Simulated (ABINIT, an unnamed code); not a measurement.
# MgO (P6_3mc): bands and cutoff in G0W0 with ABINIT, part 2 of 2

What does each rung of G0W0 on MgO (P6_3mc) buy?

ABINIT 10.8.3; PBEsol and many-body steps on it, plane waves. Known limits of the many-body steps: not at the basis limit; coarse k mesh.

So far. Step 3 (Screening, 3×3×2 mesh, 33 bands, screening to 76.2 eV): Local fields lower ε∞ by 4 %. On a Γ-centred mesh this coarse the value itself is usually too large, while a short band sum pulls it down. Step 4 (33 bands, 76.2 eV): The gap on the mesh goes from 3.36 eV to 5.42 eV, a correction of +2.06 eV.

### 6. 73 bands, 141.5 eV

This step: G0W0 on PBEsol, plane waves, norm-conserving pseudopotentials.

File run.abi:

```
acell 3*1.0 Angstrom
rprim 
  3.307786986490 0.000000000027 0.000000000000
  -1.653893493269 2.864627560595 0.000000000000
  0.000000000000 0.000000000000 4.982881670000
ntypat 2
znucl 12 8
natom 4
typat 1 1 2 2
xred 
  0.333333333333 0.666666666667 0.002159740000
  0.666666666667 0.333333333333 0.502159740000
  0.333333333333 0.666666666667 0.402440260000
  0.666666666667 0.333333333333 0.902440260000
pp_dirpath "pseudos"
pseudos "Mg.upf, O.upf"
ecut 38
ngkpt 3 3 2
nshiftk 1
shiftk 0 0 0
kptopt 1
chksymbreak 0
istwfk *1
occopt 1
irdwfk 1
optdriver 4
nband 73
gwcalctyp 0
ecutsigx 38
symsigma 1
nkptgw 1
kptgw 
  0.0000000000 0.0000000000 0.0000000000
bdgw 
  14 18
ecuteps 5.2
irdscr 1
ppmodel 1
indata_prefix "in"
outdata_prefix "out"
tmpdata_prefix "tmp"
```

The run is started by

```
$ OMP_NUM_THREADS=1 mpirun -n 4 abinit run.abi > log
```

The log of the run:

```text
.Version 10.8.3 of ABINIT. v10.8.2 released Aug 2026.

 Symmetries : space group P6_3 m c (#186); Bravais hP (primitive hexag.)
[... echo of the input left out ...]
== DATASET  1 ==================================================================
-   mpi_nproc: 4, omp_nthreads: 1 (-1 if OMP is not activated)

--- !DatasetInfo
iteration_state: {dtset: 1, }
dimensions: {natom: 4, nkpt: 6, mband: 73, nsppol: 1, nspinor: 1, nspden: 1, mpw: 3588, }
cutoff_energies: {ecut:  38.0, pawecutdg:  -1.0, }
electrons: {nelect:   3.20000000E+01, charge:   0.00000000E+00, occopt:   1.00000000E+00, tsmear:   1.00000000E-02, }

 SIGMA: Calculation of the GW corrections

 Based on a program developped by R.W. Godby, V. Olevano, G. Onida, and L. Reining.
 Incorporated in ABINIT by V. Olevano, G.-M. Rignanese, and M. Torrent.
.Using double precision arithmetic ; gwpc =  8

[... cell and pseudopotentials left out ...]
--------------------------------------------------------------------------------

 ==== K-mesh for the wavefunctions ====
 Number of points in the irreducible wedge :     6
[... list of points left out ...]
 Together with 12 symmetry operations and time-reversal symmetry
 yields    18 points in the full Brillouin Zone.

 ==== Q-mesh for screening function ====
 Number of points in the irreducible wedge :     6
[... list of points left out ...]
 Together with 12 symmetry operations and time-reversal symmetry
 yields    18 points in the full Brillouin Zone.

 vcoul_init : cutoff-mode = AUXILIARY_FUNCTION
 q-points for optical limit:   1
     1)      0.000010    0.000020    0.000030
 setmesh: FFT mesh size selected  =    32x   32x   54
          total number of points  =        55296

 Number of electrons calculated from density =   32.0000; Expected =   32.0000
[...]
number of q-points in IBZ                           6
 number of symmetry operations                      12
 number of k-points in BZ                           18
 number of q-points in BZ                           18
 number of frequencies for dSigma/dE                 9
 frequency step for dSigma/dE [eV]                0.25
 number of omega for Sigma on real axis              0
 max omega for Sigma on real axis  [eV]           0.00
 zcut for avoiding poles [eV]                     0.10

 EPSILON^-1 parameters (SCR file):
 dimension of the eps^-1 matrix on file            183
 dimension of the eps^-1 matrix used               183
 number of plane-waves for wavefunctions          3549
 number of bands                                    73
 number of q-points in IBZ                           6
 number of frequencies                               2
 number of real frequencies                          1
 number of imag frequencies                          1

 matrix elements of self-energy operator (all in [eV])

 Perturbative Calculation

--- !SelfEnergy_ee
iteration_state: {dtset: 1, }
kpoint     : [   0.000,    0.000,    0.000, ]
spin       : 1
KS_gap     :    3.365
QP_gap     :    5.313
Delta_QP_KS:    1.948
data: !SigmaeeData |
     Band     E0 <VxcDFT>   SigX SigC(E0)      Z dSigC/dE  Sig(E)    E-E0       E
       14   1.814 -19.089 -24.713   4.406   0.789  -0.267 -20.050  -0.961   0.853
       15   1.814 -19.089 -24.713   4.406   0.789  -0.267 -20.050  -0.961   0.853
       16   2.259 -19.448 -24.889   4.360   0.791  -0.265 -20.303  -0.855   1.404
       17   5.624 -10.879  -6.575  -3.021   0.852  -0.173  -9.785   1.094   6.717
       18  10.677 -10.754  -5.463  -3.591   0.854  -0.171  -9.302   1.451  12.129

== END DATASET(S) ==============================================================
================================================================================

 -outvars: echo values of variables after computation  --------
           etotal      0.0000000000E+00
            nband          73
             nkpt           6
          spgroup         186
 [... the other variables as echoed above ...]

 Calculation completed.
```

This step gave:

| Quantity | Value |
| --- | --- |
| G0W0 gap on the points computed | 5.313 eV |
| starting gap on the mesh | 3.365 eV |
| k of the valence top | 0, 0, 0 |
| k of the conduction bottom | 0, 0, 0 |
| Z at the valence top | 0.791 |
| Z at the conduction bottom | 0.852 |
| least direct G0W0 gap on the computed points | 5.313 eV |

Against G0W0 in ABINIT (3×3×2 mesh, 33 bands, screening to 76.2 eV, Godby-Needs plasmon pole), the gap moves by −0.110 eV.

### 7. Screening, 3×3×2 mesh, 156 bands, screening to 217.7 eV

This step: RPA screening on PBEsol, plane waves, norm-conserving pseudopotentials.

Changes to run.abi since step 6:

```diff
@@ -25,15 +25,8 @@
 irdwfk 1
-optdriver 4
-nband 73
-gwcalctyp 0
-ecutsigx 38
-symsigma 1
-nkptgw 1
-kptgw 
-  0.0000000000 0.0000000000 0.0000000000
-bdgw 
-  14 18
-ecuteps 5.2
-irdscr 1
-ppmodel 1
+optdriver 3
+nband 156
+ecuteps 8
+inclvkb 2
+awtr 1
+symchi 1
 indata_prefix "in"
```

The log of the run:

```text
.Version 10.8.3 of ABINIT. v10.8.2 released Aug 2026.

 Symmetries : space group P6_3 m c (#186); Bravais hP (primitive hexag.)
[... echo of the input left out ...]
== DATASET  1 ==================================================================
-   mpi_nproc: 4, omp_nthreads: 1 (-1 if OMP is not activated)

--- !DatasetInfo
iteration_state: {dtset: 1, }
dimensions: {natom: 4, nkpt: 6, mband: 156, nsppol: 1, nspinor: 1, nspden: 1, mpw: 3588, }
cutoff_energies: {ecut:  38.0, pawecutdg:  -1.0, }
[...]
--------------------------------------------------------------------------------
[... chi0 elements left out ...]
 For q-point:  0.000010 0.000020 0.000030
  dielectric constant =   3.1546
  dielectric constant without local fields =   3.4092

  Average fulfillment of the sum rule on Im[epsilon] for q-point    1 :     66.12  [%]
[... wings left out ...]
  q-point number  2        q = ( 0.333333, 0.000000, 0.000000) [r.l.u.]
--------------------------------------------------------------------------------
[... chi0 elements left out ...]
  Average fulfillment of the sum rule on Im[epsilon] for q-point    2 :     70.79  [%]

 [... 4 further q-points ...]
```

This step gave:

```yaml
eps_infinity_with_local_fields_on_this_mesh_along_the_program_s_q_direction: 3.155
the_same_without_local_fields: 3.409
plasma_frequency: 30.57 eV
plane_waves_in_the_screening_matrix: 311
```

### 8. 156 bands, 217.7 eV

This step: G0W0 on PBEsol, plane waves, norm-conserving pseudopotentials.

Changes to run.abi since step 7:

```diff
@@ -25,8 +25,15 @@
 irdwfk 1
-optdriver 3
+optdriver 4
 nband 156
+gwcalctyp 0
+ecutsigx 38
+symsigma 1
+nkptgw 1
+kptgw 
+  0.0000000000 0.0000000000 0.0000000000
+bdgw 
+  14 18
 ecuteps 8
-inclvkb 2
-awtr 1
-symchi 1
+irdscr 1
+ppmodel 1
 indata_prefix "in"
```

The log of the run:

```text
.Version 10.8.3 of ABINIT. v10.8.2 released Aug 2026.

 Symmetries : space group P6_3 m c (#186); Bravais hP (primitive hexag.)
[... echo of the input left out ...]
== DATASET  1 ==================================================================
-   mpi_nproc: 4, omp_nthreads: 1 (-1 if OMP is not activated)

--- !DatasetInfo
iteration_state: {dtset: 1, }
dimensions: {natom: 4, nkpt: 6, mband: 156, nsppol: 1, nspinor: 1, nspden: 1, mpw: 3588, }
cutoff_energies: {ecut:  38.0, pawecutdg:  -1.0, }
[...]
16   2.259 -19.448 -24.889   3.992   0.790  -0.267 -20.592  -1.144   1.115
       17   5.624 -10.879  -6.575  -3.181   0.852  -0.174  -9.923   0.956   6.580
       18  10.677 -10.754  -5.463  -3.827   0.853  -0.173  -9.505   1.249  11.926

== END DATASET(S) ==============================================================
================================================================================

 -outvars: echo values of variables after computation  --------
           etotal      0.0000000000E+00
            nband         156
             nkpt           6
          spgroup         186
 [... the other variables as echoed above ...]

 Calculation completed.
```

This step gave:

```yaml
g0w0_gap_on_the_points_computed: 5.465 eV
starting_gap_on_the_mesh: 3.365 eV
k_of_the_valence_top: 0, 0, 0
k_of_the_conduction_bottom: 0, 0, 0
least_direct_g0w0_gap_on_the_computed_points: 5.465 eV
```

Against G0W0 in ABINIT (3×3×2 mesh, 73 bands, screening to 141.5 eV, Godby-Needs plasmon pole), the gap moves by +0.152 eV.

### 9. Side by side

```
                run   mesh  bands  screening cutoff (eV)  DFT gap (eV)  gap on the mesh (eV)  direct (eV)  ε∞ used
  33 bands, 76.2 eV  3×3×2     33                   76.2         3.365                 5.423        5.423     3.15
 73 bands, 141.5 eV  3×3×2     73                  141.5         3.365                 5.313        5.313     3.15
156 bands, 217.7 eV  3×3×2    156                  217.7         3.365                 5.465        5.465     3.15
```

### 10. Outcome

```
33 bands, 76.2 eV   : 5.423 eV
73 bands, 141.5 eV  : 5.313 eV
156 bands, 217.7 eV : 5.465 eV
known limits        : not at the basis limit; coarse k mesh
```

What this shows: From the first rung to the last the gap moves by +0.04 eV. The gap turns back along the series, so no limit is drawn from it. In the G0W0 runs levels were corrected at 1 k point alone, so a gap called «on the mesh» is the least over those, and an edge elsewhere would be missed. The 3×3×2 mesh is coarse for this cell, which bears on the long-range parts of exchange and screening.

[Paths, hosts, dates, memory and timing lines, banners, echoed tables and standing remarks are left out of the program output.]

[Logs are printed without paths, hosts, clocks, repeated set-up lines and the standing remarks that a program may print on its own settings, such as how far it seeks lower states.]

[Runs of the session that timed out or met a known fault of the program may be left out.]

[Hosts, paths, dates, database ids (printed as entryN), source tags and the programs' standing remarks are cut or masked in the printed files.]

[G0W0 gaps are taken among the corrected bands and points alone; a level outside them can change the order at an edge.]

[Where the unnamed code stands beside ABINIT at settings called matched, ABINIT's density can come from a denser mesh and the files from another edition; pairs whose starting gaps differed by over 0.03 eV were left out, so agreement reads better than it is.]
